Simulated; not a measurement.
**Tuning the hybrid under G0W0: BrNO (P2_1/c)**

Wanted: the sensitivity of G0W0 for BrNO (P2_1/c) to the exact-exchange fraction.

Program: an electronic-structure code. Level of theory: G0W0 on a series of starts, plane waves, PAW. Results are calculated unless marked as measured.

**1. The starting structure**

Symmetry: P2_1/c, No. 14, monoclinic system. Conventional cell: a = 6.493 Å, b = 6.262 Å, c = 7.954 Å, α = 90.00°, β = 124.54°, γ = 90.00°. Nearest to Br lie 1 N at 2.45 Å. Nearest to N lie 1 O at 1.13 Å. Nearest to O lie 1 N at 1.13 Å. Farther neighbours and most contacts between anions are not listed.

Coordinates:

```cif
data_structure
_symmetry_space_group_name_H-M 'P 1'
_symmetry_Int_Tables_number 1
_cell_length_a 6.4929
_cell_length_b 6.2616
_cell_length_c 7.9545
_cell_angle_alpha 90.000
_cell_angle_beta 124.539
_cell_angle_gamma 90.000
_cell_volume 266.39
loop_
_atom_site_label
_atom_site_type_symbol
_atom_site_fract_x
_atom_site_fract_y
_atom_site_fract_z
_atom_site_occupancy
Br1 Br 0.81493 0.65301 0.06930 1
Br2 Br 0.18507 0.15301 0.43070 1
Br3 Br 0.18507 0.34699 0.93070 1
Br4 Br 0.81493 0.84699 0.56930 1
N5 N 0.75355 0.17606 0.37850 1
N6 N 0.24645 0.67606 0.12150 1
N7 N 0.24645 0.82394 0.62150 1
N8 N 0.75355 0.32394 0.87850 1
O9 O 0.72930 0.32129 0.44947 1
O10 O 0.27070 0.82129 0.05053 1
O11 O 0.27070 0.67871 0.55053 1
O12 O 0.72930 0.17871 0.94947 1
```

The cell is the Materials Project's (PBE, PBE+U or r2SCAN) relaxed one; the ions were relaxed with PBE or PBE+U in the database cell.

**2. Start PBE**

Now the one-shot GW correction: screening in the RPA, then the self-energy of the levels asked for. This step takes PAW set soft_1 files.

This step: G0W0 on PBE, plane waves, PAW; PAW set soft_1.

input.yaml

```yaml
crystal:
  lattice:
    - [6.492868, 0.0, 0.0]
    - [0.0, 6.261619, 0.0]
    - [-4.509926, 0.0, 6.5524]
  atoms:
    - { symbol: Br, position: [0.8149301451, 0.6530081721, 0.069303501] }
    - { symbol: Br, position: [0.1850698549, 0.1530081721, 0.430696499] }
    - { symbol: Br, position: [0.1850698549, 0.3469918279, 0.930696499] }
    - { symbol: Br, position: [0.8149301451, 0.8469918279, 0.569303501] }
    - { symbol: "N", position: [0.7535491535, 0.1760575919, 0.3784998518] }
    - { symbol: "N", position: [0.2464508465, 0.6760575919, 0.1215001482] }
    - { symbol: "N", position: [0.2464508465, 0.8239424081, 0.6215001482] }
    - { symbol: "N", position: [0.7535491535, 0.3239424081, 0.8784998518] }
    - { symbol: O, position: [0.7293037313, 0.3212916127, 0.4494705311] }
    - { symbol: O, position: [0.2706962687, 0.8212916127, 0.0505294689] }
    - { symbol: O, position: [0.2706962687, 0.6787083873, 0.5505294689] }
    - { symbol: O, position: [0.7293037313, 0.1787083873, 0.9494705311] }
kpoints:
  mp_grid: { grid: [2, 2, 2] }
hamiltonian:
  xc: pbe
  pseudopotentials: { kind: paw, paw: { folder: soft_1 } }
scf:
  occupations: { method: fixed }
gw:
  n_empty_bands: 1002
  ecut_chi: 140.0
  qp_bands: [v4, c4]
  qp_kpoints: band_edges
  screening: { model: contour_deformation }
```

The run is started by

```console
$ dft run input.yaml --threads 2 --pin off --max-ram 92160MiB --backend cuda --events-out ev --progress --plain --runs-dir out --devices 1 --max-vram 13GiB
```

Numbers of over 12 decimals in the logs are rounded to 6 here.

The log of the run:

```text
GPUs: using 1 of 1 available (devices: 1).
Engine: dft, x86_64-unknown-linux-gnu
Pseudopotentials: kind: paw
Pseudopotential: Br, paw, valence charge 7, recommended cutoff 420 eV (normal), soft_1/Br.paw
Pseudopotential: N, paw, valence charge 5, recommended cutoff 420 eV (normal), soft_1/N.paw
Pseudopotential: O, paw, valence charge 6, recommended cutoff 420 eV (normal), soft_1/O.paw
Functional definition: PBE
  parameter kappa = 0.804
  parameter beta = 0.066725
  exchange = pbe_x(kappa = kappa, mu = beta*pi^2/3)
  correlation = pbe_c(beta = beta)
device memory: the entry about to start is reckoned to put 2.8 GiB on a device that reports 55.9 GiB free (of which the cap on the GPU budget leaves the run 13.0 GiB)
GPU FFT provider: cuFFT
GPU libraries: cuBLAS 13.8.2, cuFFT 12.4.0, cuSOLVER 12.3.4
Crystal: 12 atoms, lattice volume = 266.393 Å³
Basis set: ecut = 420 eV, 5195 PW (Γ)
Bands: 48, of which v1, the nominal top of the filled ones, is band 36 counted from 1 (35 counted from 0)
Symmetry: 4 space group operations
Space group: P21/c (ITA 14), of the structure as read, at distance tolerance 6.4e-5 Å
k-points: 8
Non-local potential: Br, projectors of the file, l = 0: 2, l = 1: 2, l = 2: 2
Non-local potential: N, projectors of the file, l = 0: 2, l = 1: 2, l = 2: 1
Non-local potential: O, projectors of the file, l = 0: 2, l = 1: 2, l = 2: 1
PAW form: soft (Blöchl's): semilocal exchange-correlation on the pseudo side does not see the compensation charge
PAW one-centre angular grid: Br, 110 points (default); XC on 64 Gauss nodes
PAW one-centre angular grid: N, 110 points (default); XC on 64 Gauss nodes
PAW one-centre angular grid: O, 110 points (default); XC on 64 Gauss nodes
Initial density: superposition of atomic densities (chi_scale 0.1, normalization cell, long waves kept (reshape's long-wave potential 0.05 eV rms))
Initial wavefunctions: pseudopotential atomic-orbital guess
GPU buffer pool allocated for 109350 grid points (all kernels)
GPU transforms: local potential and band sums: pruned to the plane-wave sphere, on 45×45×54
Functional: x = pbe(κ = 0.804, μ = 0.219515), c = pbe(β = 0.066725)
SCF iter   1: F=—  HF=-14931.104363 eV  |F-HF|=—  |Δ(HF+E_count)|=         —  Δρ=6.62e-2  dr2=1.40e1  ethr=3.10e-3  ⟨swp⟩=4.0  Hψ=1405  notcnv=0  defer=32
preconditioner: auto → Resta (q_TF=auto, 2.194 Å⁻¹)  ε∞=3.9  [insulator: Δε(μ)=2.940 eV  Ē_g=10.626 eV  n_scr=44 (ndim 8)  ℏωp=18.2 eV  f_vac=0.053  ε∞_Penn≈3.9]
SCF iter   2: F=—  HF=-14928.366473 eV  |F-HF|=—  |Δ(HF+E_count)|=    2.74e0  Δρ=4.33e-2  dr2=2.83e0  ethr=3.10e-3  ⟨swp⟩=3.0  Hψ=773  notcnv=0  defer=79
SCF iter   3: F=—  HF=-14927.997267 eV  |F-HF|=—  |Δ(HF+E_count)|=   3.69e-1  Δρ=1.83e-2  dr2=9.93e-1  ethr=3.10e-3  ⟨swp⟩=2.0  Hψ=800  notcnv=0  defer=32
SCF iter   4: F=—  HF=-14927.848598 eV  |F-HF|=—  |Δ(HF+E_count)|=   1.49e-1  Δρ=7.13e-3  dr2=1.31e-1  ethr=1.38e-3  ⟨swp⟩=2.0  Hψ=494  notcnv=0  defer=80
SCF iter   5: F=—  HF=-14927.833723 eV  |F-HF|=—  |Δ(HF+E_count)|=   1.49e-2  Δρ=2.53e-3  dr2=1.77e-2  ethr=1.82e-4  ⟨swp⟩=2.9  Hψ=732  notcnv=0  defer=80
SCF iter   6: F=—  HF=-14927.836415 eV  |F-HF|=—  |Δ(HF+E_count)|=   2.69e-3  Δρ=9.26e-4  dr2=4.74e-3  ethr=2.46e-5  ⟨swp⟩=3.0  Hψ=601  notcnv=0  defer=80
SCF iter   7: F=—  HF=-14927.836791 eV  |F-HF|=—  |Δ(HF+E_count)|=   3.77e-4  Δρ=1.82e-4  dr2=1.16e-4  ethr=6.58e-6  ⟨swp⟩=2.9  Hψ=532  notcnv=0  defer=80
SCF iter   8: F=—  HF=-14927.836935 eV  |F-HF|=—  |Δ(HF+E_count)|=   1.44e-4  Δρ=5.48e-5  dr2=1.02e-5  ethr=1.61e-7  ⟨swp⟩=2.0  Hψ=569  notcnv=0  defer=32
SCF iter   9: F=—  HF=-14927.836949 eV  |F-HF|=—  |Δ(HF+E_count)|=   1.33e-5  Δρ=1.08e-5  dr2=3.98e-7  ethr=1.42e-8  ⟨swp⟩=2.0  Hψ=608  notcnv=0  defer=32
SCF iter  10: F=-14927.836949 eV  HF=-14927.836949 eV  |F-HF|=8.58e-9  |Δ(HF+E_count)|=   4.39e-7  Δρ=1.90e-6  dr2=1.05e-8  ethr=1.39e-10  ⟨swp⟩=12.5  Hψ=1497  notcnv=0
SCF 1 converged in 10 iterations: F = -14927.836949 eV  dr2 = 1.05e-8
[...]
device memory: the entry about to start is reckoned to put 3.4 GiB on a device that reports 53.9 GiB free (of which the cap on the GPU budget leaves the run 13.0 GiB)
NSCF: frozen V_eff on 8 k-points
[...]
device memory: the entry about to start is reckoned to put 6.2 GiB on a device that reports 52.3 GiB free (of which the cap on the GPU budget leaves the run 13.0 GiB)
NSCF: frozen V_eff on 8 k-points
G₀W₀ screening: q 1/8
[... further progress lines ...]
device memory: the entry about to start is reckoned to put 1.1 GiB on a device that reports 51.9 GiB free (of which the cap on the GPU budget leaves the run 13.0 GiB)
NSCF: frozen V_eff on 1 k-points
device memory: the entry about to start is reckoned to put 1.1 GiB on a device that reports 51.9 GiB free (of which the cap on the GPU budget leaves the run 13.0 GiB)
NSCF: frozen V_eff on 1 k-points
SCF converged after 10 iterations
Free energy (F): -14927.836949 eV
Harris-Foulkes:  -14927.836949 eV  (|F-HF|=8.58e-9)
Internal energy: -14927.836949 eV  (E = F + TS)
E sigma→0 (E₀):  -14927.836949 eV
Fermi energy:    0.675154 eV
--- Per-component energies (eV) ---
  E_band       = -554.313820
  E_kinetic    = 1666.725245
  E_local      = -4370.862645  (includes V_loc(G=0)·N_el)
  E_nonlocal   = 565.818878
  E_hartree    = 1461.682112
  E_xc         = -1288.091696
  E_vxc        = -1069.667347  (∫ρ·V_xc dr)
  E_paw        = -10412.382175  (= ΣΔE_a)
  E_vpaw       = -269.697580  (= ΣTr[D̂ρ^β])
  E_aug_tail   = 0.005967  (compensation charges beyond the density's cutoff)
  E_ewald      = -2550.732635
  E_smearing   = -0.000000  (= −TS)
  E_closure    = -0.000000  (closes the sum)
  Σ components = -14927.836949   (vs F -14927.836949, Δ=0.00e0)
--- Band table (eV; the first three rows and the last of 8) ---
  k-point 0: bands = [... 32 lower, 0.2478, 0.4264, 0.4920, 0.6752, 2.1548, 2.3646, 2.5353, 2.6121, ... 8 higher]
  k-point 1: bands = [... 32 lower, 0.3136, 0.3136, 0.5938, 0.5938, 2.2528, 2.2528, 2.7212, 2.7212, ... 8 higher]
  k-point 2: bands = [... 32 lower, 0.3153, 0.3153, 0.6384, 0.6384, 2.3129, 2.3129, 2.5673, 2.5673, ... 8 higher]
  k-point 7: bands = [... 32 lower, 0.1547, 0.1547, 0.4160, 0.4160, 2.2338, 2.2338, 2.7673, 2.7673, ... 8 higher]
--- G₀W₀: contour deformation, 7 samples at zero and on the imaginary axis and 1 off it, 8 q-points, 1002 empty bands' worth ---
  eigenvalues of the whole cell's RPA ε∞ on this k-mesh (on a slab, of 1 + 4πα/V) = 3.1244, 4.1710, 4.7753; static W/v taken at q = 0 is 0.248342
  gw.qp_kpoints: band_edges: 8 of 8 stored k-points solved, in 1 pass; an edge of the gap read off the rows below is read off those points alone
  `?` marks the rows in doubt; gw_qp.tsv's column doubts and the gw_qp event give each row's grounds
    ik  band        ε_KS         Σx   Σc(E_QP)       V_xc       Z   E_QP_lin       E_QP  E_QP is
     0    33      0.2478   -19.7487     2.5558   -16.3963  0.6568    -0.5971    -0.5489  root
     0    34      0.4264   -19.6439     3.0282   -15.6800  0.6609    -0.5830    -0.5093  root
     0    35      0.4920   -19.7010     2.3053   -16.6083  0.6612    -0.3395    -0.2954  root
     0    36      0.6752   -19.8244     2.4697   -16.5262  0.6671    -0.2006    -0.1533  root
     0    37      2.1548   -12.4219    -4.5941   -17.9792  0.6249     3.1957     3.1181  root
     0    38      2.3646   -12.1386    -4.6242   -17.6627  0.6231     3.3320     3.2646  root
     0    39      2.5353   -13.0744    -4.9100   -18.9075  0.5998     3.5575     3.4584  root ?
     0    40      2.6121   -12.5979    -4.4758   -17.9881  0.6248     3.5969     3.5266  root
     1    33      0.3136   -19.7479     2.5971   -16.3240  0.6587    -0.5642    -0.5131  root
     1    34      0.3136   -19.7479     2.5971   -16.3240  0.6587    -0.5642    -0.5131  root
     1    35      0.5938   -19.6620     2.4597   -16.3724  0.6661    -0.2848    -0.2362  root
     1    36      0.5938   -19.6620     2.4597   -16.3724  0.6661    -0.2848    -0.2362  root
     1    37      2.2528   -12.4208    -4.5633   -17.9126  0.6238     3.2546     3.1814  root
     1    38      2.2528   -12.4208    -4.5633   -17.9126  0.6238     3.2546     3.1814  root
     1    39      2.7212   -13.0178    -4.8033   -18.7210  0.6044     3.7144     3.6210  root
[...]
7    36      0.4160   -19.5835     2.5203   -16.2522  0.6594    -0.4455    -0.3950  root
     7    37      2.2338   -12.7027    -4.7702   -18.4344  0.6136     3.2814     3.1954  root
     7    38      2.2338   -12.7027    -4.7702   -18.4344  0.6136     3.2814     3.1954  root
     7    39      2.7673   -12.7408    -4.8135   -18.4133  0.6021     3.7118     3.6263  root
     7    40      2.7673   -12.7408    -4.8135   -18.4133  0.6021     3.7118     3.6263  root
```

The job ended after 29 s (1 × NVIDIA H100 80GB HBM3 (shared by 6 runs) with 2 threads of AMD EPYC 7R13 (Zen 3), shared host; peak memory 3.1 GiB; 49 s of CPU time).

This step gave:

```yaml
bands_summed: 1038
rpa_eps_infinity_on_this_mesh_eigenvalues: 3.124, 4.171, 4.775
plane_waves_in_the_screening_matrix: 993
q_points_in_the_mesh: 8
g0w0_gap_on_the_mesh: 3.271 eV
k_of_the_valence_top: 0, 0, 0
k_of_the_conduction_bottom: 0, 0, 0
starting_gap_on_the_mesh: 1.480 eV
z_at_the_valence_top: 0.6671
z_at_the_conduction_bottom: 0.6249
least_direct_g0w0_gap_on_the_computed_points: 3.271 eV
```

The gap on the mesh goes from 1.48 eV to 3.27 eV, a correction of +1.79 eV. Between the two edge states, bare exchange in place of the xc potential would open the gap by 8.86 eV, and correlation takes back 7.06 eV.

**3. Start PBE with 35 % screened exact exchange**

The share of exact exchange in the start is moved, to follow start and result together. These starts are built on PBE, whatever the semilocal base run was.

This step: G0W0 on PBE with a share 0.35 of screened exact exchange (omega 0.2078 1/A), plane waves, PAW; PAW set soft_1.

Edit input.yaml of step 2 so:

```diff
@@ -21,3 +21,6 @@
 hamiltonian:
-  xc: pbe
+  xc:
+    exchange: pbe
+    correlation: pbe
+    exx: { coeff: 0.35, omega: 0.2078 }
   pseudopotentials: { kind: paw, paw: { folder: soft_1 } }
```

The log of the run:

```text
GPUs: using 1 of 1 available (devices: 1).
[...]
davidson cushion auto → on  (no smearing: the cushion is to keep the highest requested band from converging to the state above it; pin scf.eigensolver.cushion to override)
[...]
GPU FFT provider: cuFFT
GPU libraries: cuBLAS 13.8.2, cuFFT 12.4.0, cuSOLVER 12.3.4
Crystal: 12 atoms, lattice volume = 266.393 Å³
Basis set: ecut = 420 eV, 5195 PW (Γ)
Bands: 48, of which v1, the nominal top of the filled ones, is band 36 counted from 1 (35 counted from 0)
Symmetry: 4 space group operations
[...]
k-points: 8
[...]
GPU buffer pool allocated for 109350 grid points (all kernels)
[...]
SCF iter   1: F=—  HF=-14930.843895 eV  |F-HF|=—  |Δ(HF+E_count)|=         —  Δρ=6.53e-2  dr2=1.34e1  ethr=1.00e-1  ⟨swp⟩=6.0  Hψ=1174  notcnv=0
[...]
0    33     -0.6720   -19.5091     1.7630   -17.3377  0.7562    -1.0840    -1.0804  root
     0    34     -0.6356   -19.6665     2.2510   -16.9431  0.7566    -1.1137    -1.1080  root
     0    35     -0.4289   -19.6556     1.7896   -17.4233  0.7601    -0.8758    -0.8716  root
     0    36     -0.2688   -19.8066     1.8721   -17.4919  0.7617    -0.7156    -0.7114  root
     0    37      2.6982   -11.7092    -3.9340   -16.4044  0.7284     3.4748     3.4593  root
     0    38      2.9622   -11.3119    -4.0488   -16.0387  0.7252     3.6535     3.6402  root
     0    39      3.1149   -11.9880    -3.7665   -16.5010  0.7307     3.8760     3.8615  root
     0    40      3.1815   -12.3053    -4.2663   -17.3100  0.7097     3.9377     3.9199  root
[...]
7    37      2.8283   -11.8457    -4.1255   -16.7227  0.7192     3.5965     3.5797  root
     7    38      2.8283   -11.8457    -4.1255   -16.7227  0.7192     3.5965     3.5797  root
     7    39      3.4064   -11.9879    -4.0988   -16.7806  0.7144     4.1159     4.1002  root
     7    40      3.4064   -11.9879    -4.0988   -16.7806  0.7144     4.1159     4.1002  root
[key lines of the parts left out:]
Free energy (F): -14932.753311 eV
Fermi energy:    -0.268803 eV
```

Run time: 2.5 min. Hardware: 1 × NVIDIA H100 80GB HBM3 (shared by 6 runs) with 2 threads; peak memory 3.3 GiB; 2.8 min of CPU time.

Numbers from this step:

| Quantity | Value |
| --- | --- |
| bands summed | 1038 |
| RPA ε∞ on this mesh (eigenvalues) | 2.320, 3.150, 3.314 |
| plane waves in the screening matrix | 993 |
| q-points in the mesh | 8 |
| G0W0 gap on the mesh | 4.171 eV |
| k of the valence top | 0, 0, 0 |
| k of the conduction bottom | 0, 0, 0 |
| starting gap on the mesh | 2.967 eV |
| Z at the valence top | 0.7617 |
| Z at the conduction bottom | 0.7284 |
| least direct G0W0 gap on the computed points | 4.171 eV |

Against the run with 2×2×2 mesh, 1002 empty bands, screening to 140 eV, PAW set soft_1 files on PBE, the gap moves by +0.90 eV, while the start moved by +1.49 eV.

**4. Start PBE with 40 % screened exact exchange**

This step: G0W0 on PBE with a share 0.4 of screened exact exchange (omega 0.2078 1/A), plane waves, PAW; PAW set soft_1.

Edit input.yaml of step 3 so:

```diff
@@ -24,3 +24,3 @@
     correlation: pbe
-    exx: { coeff: 0.35, omega: 0.2078 }
+    exx: { coeff: 0.4, omega: 0.2078 }
   pseudopotentials: { kind: paw, paw: { folder: soft_1 } }
```

The log of the run:

```text
GPUs: using 1 of 1 available (devices: 1).
[...]
GPU FFT provider: cuFFT
GPU libraries: cuBLAS 13.8.2, cuFFT 12.4.0, cuSOLVER 12.3.4
Crystal: 12 atoms, lattice volume = 266.393 Å³
Basis set: ecut = 420 eV, 5195 PW (Γ)
Bands: 48, of which v1, the nominal top of the filled ones, is band 36 counted from 1 (35 counted from 0)
Symmetry: 4 space group operations
[...]
k-points: 8
[...]
0    39      3.1973   -11.9015    -3.6926   -16.2910  0.7416     3.9054     3.8941  root
     0    40      3.2904   -12.2011    -4.1891   -17.0629  0.7211     3.9762     3.9630  root
[...]
7    37      2.9290   -11.7344    -4.0453   -16.4682  0.7303     3.6300     3.6174  root
     7    38      2.9290   -11.7344    -4.0453   -16.4682  0.7303     3.6300     3.6174  root
     7    39      3.5070   -11.8930    -4.0065   -16.5384  0.7264     4.1576     4.1458  root
     7    40      3.5070   -11.8930    -4.0065   -16.5384  0.7264     4.1576     4.1458  root
[key lines of the parts left out:]
Free energy (F): -14933.579153 eV
Fermi energy:    -0.410621 eV
```

Wall time 2.4 min (1 × NVIDIA H100 80GB HBM3 (shared by 6 runs) with 2 threads); peak memory 3.3 GiB; 2.7 min of CPU time.

Numbers from this step:

- bands summed: 1038
- RPA ε∞ on this mesh (eigenvalues): 2.262, 3.064, 3.190
- plane waves in the screening matrix: 993
- G0W0 gap on the mesh: 4.258 eV
- k of the valence top: 0, 0, 0
- k of the conduction bottom: 0, 0, 0
- starting gap on the mesh: 3.198 eV
- least direct G0W0 gap on the computed points: 4.258 eV

Against the run with 2×2×2 mesh, 1002 empty bands, screening to 140 eV, PAW set soft_1 files on PBE with 35 % screened exact exchange, the gap moves by +0.09 eV, while the start moved by +0.23 eV.

**5. Start PBE with 50 % screened exact exchange**

This step: G0W0 on PBE with a share 0.5 of screened exact exchange (omega 0.2078 1/A), plane waves, PAW; PAW set soft_1.

Edit input.yaml of step 4 so:

```diff
@@ -24,3 +24,3 @@
     correlation: pbe
-    exx: { coeff: 0.4, omega: 0.2078 }
+    exx: { coeff: 0.5, omega: 0.2078 }
   pseudopotentials: { kind: paw, paw: { folder: soft_1 } }
```

The log of the run:

```text
GPUs: using 1 of 1 available (devices: 1).
[...]
GPU FFT provider: cuFFT
GPU libraries: cuBLAS 13.8.2, cuFFT 12.4.0, cuSOLVER 12.3.4
Crystal: 12 atoms, lattice volume = 266.393 Å³
Basis set: ecut = 420 eV, 5195 PW (Γ)
Bands: 48, of which v1, the nominal top of the filled ones, is band 36 counted from 1 (35 counted from 0)
Symmetry: 4 space group operations
[...]
k-points: 8
[...]
0    39      3.3703   -11.7266    -3.5577   -15.8684  0.7613     3.9608     3.9544  root
     0    40      3.5188   -11.9981    -4.0391   -16.5590  0.7418     4.0469     4.0405  root
[...]
7    37      3.1394   -11.5197    -3.8892   -15.9559  0.7509     3.6928     3.6864  root
     7    38      3.1394   -11.5197    -3.8892   -15.9559  0.7509     3.6928     3.6864  root
     7    39      3.7132   -11.7164    -3.8278   -16.0598  0.7484     4.2348     4.2288  root
     7    40      3.7132   -11.7164    -3.8278   -16.0598  0.7484     4.2348     4.2288  root
[key lines of the parts left out:]
Free energy (F): -14935.319535 eV
Fermi energy:    -0.699171 eV
```

Run time: 2.5 min. Hardware: 1 × NVIDIA H100 80GB HBM3 (shared by 6 runs) with 2 threads; peak memory 3.3 GiB.

Numbers from this step:

```yaml
bands_summed: 1038
rpa_eps_infinity_on_this_mesh_eigenvalues: 2.166, 2.914, 2.975
plane_waves_in_the_screening_matrix: 993
g0w0_gap_on_the_mesh: 4.414 eV
k_of_the_valence_top: 0, 0, 0
k_of_the_conduction_bottom: 0, 0, 0
starting_gap_on_the_mesh: 3.674 eV
least_direct_g0w0_gap_on_the_computed_points: 4.414 eV
```

Against the run with 2×2×2 mesh, 1002 empty bands, screening to 140 eV, PAW set soft_1 files on PBE with 40 % screened exact exchange, the gap moves by +0.16 eV, while the start moved by +0.48 eV.

(Part 1 of 2 ends here.)

[Paths, hosts, dates, memory and timing lines, banners, echoed tables and standing remarks are left out of the program output.]

[Logs are printed without paths, hosts, clocks, repeated set-up lines and the standing remarks that a program may print on its own settings, such as how far it seeks lower states.]

[Runs of the session that timed out or met a known fault of the program may be left out.]

[Cells called generated may have been cut or substituted from an entry of the Crystallography Open Database or the Materials Project.]

[Hosts, paths, dates, database ids (printed as entryN), source tags and the programs' standing remarks are cut or masked in the printed files.]
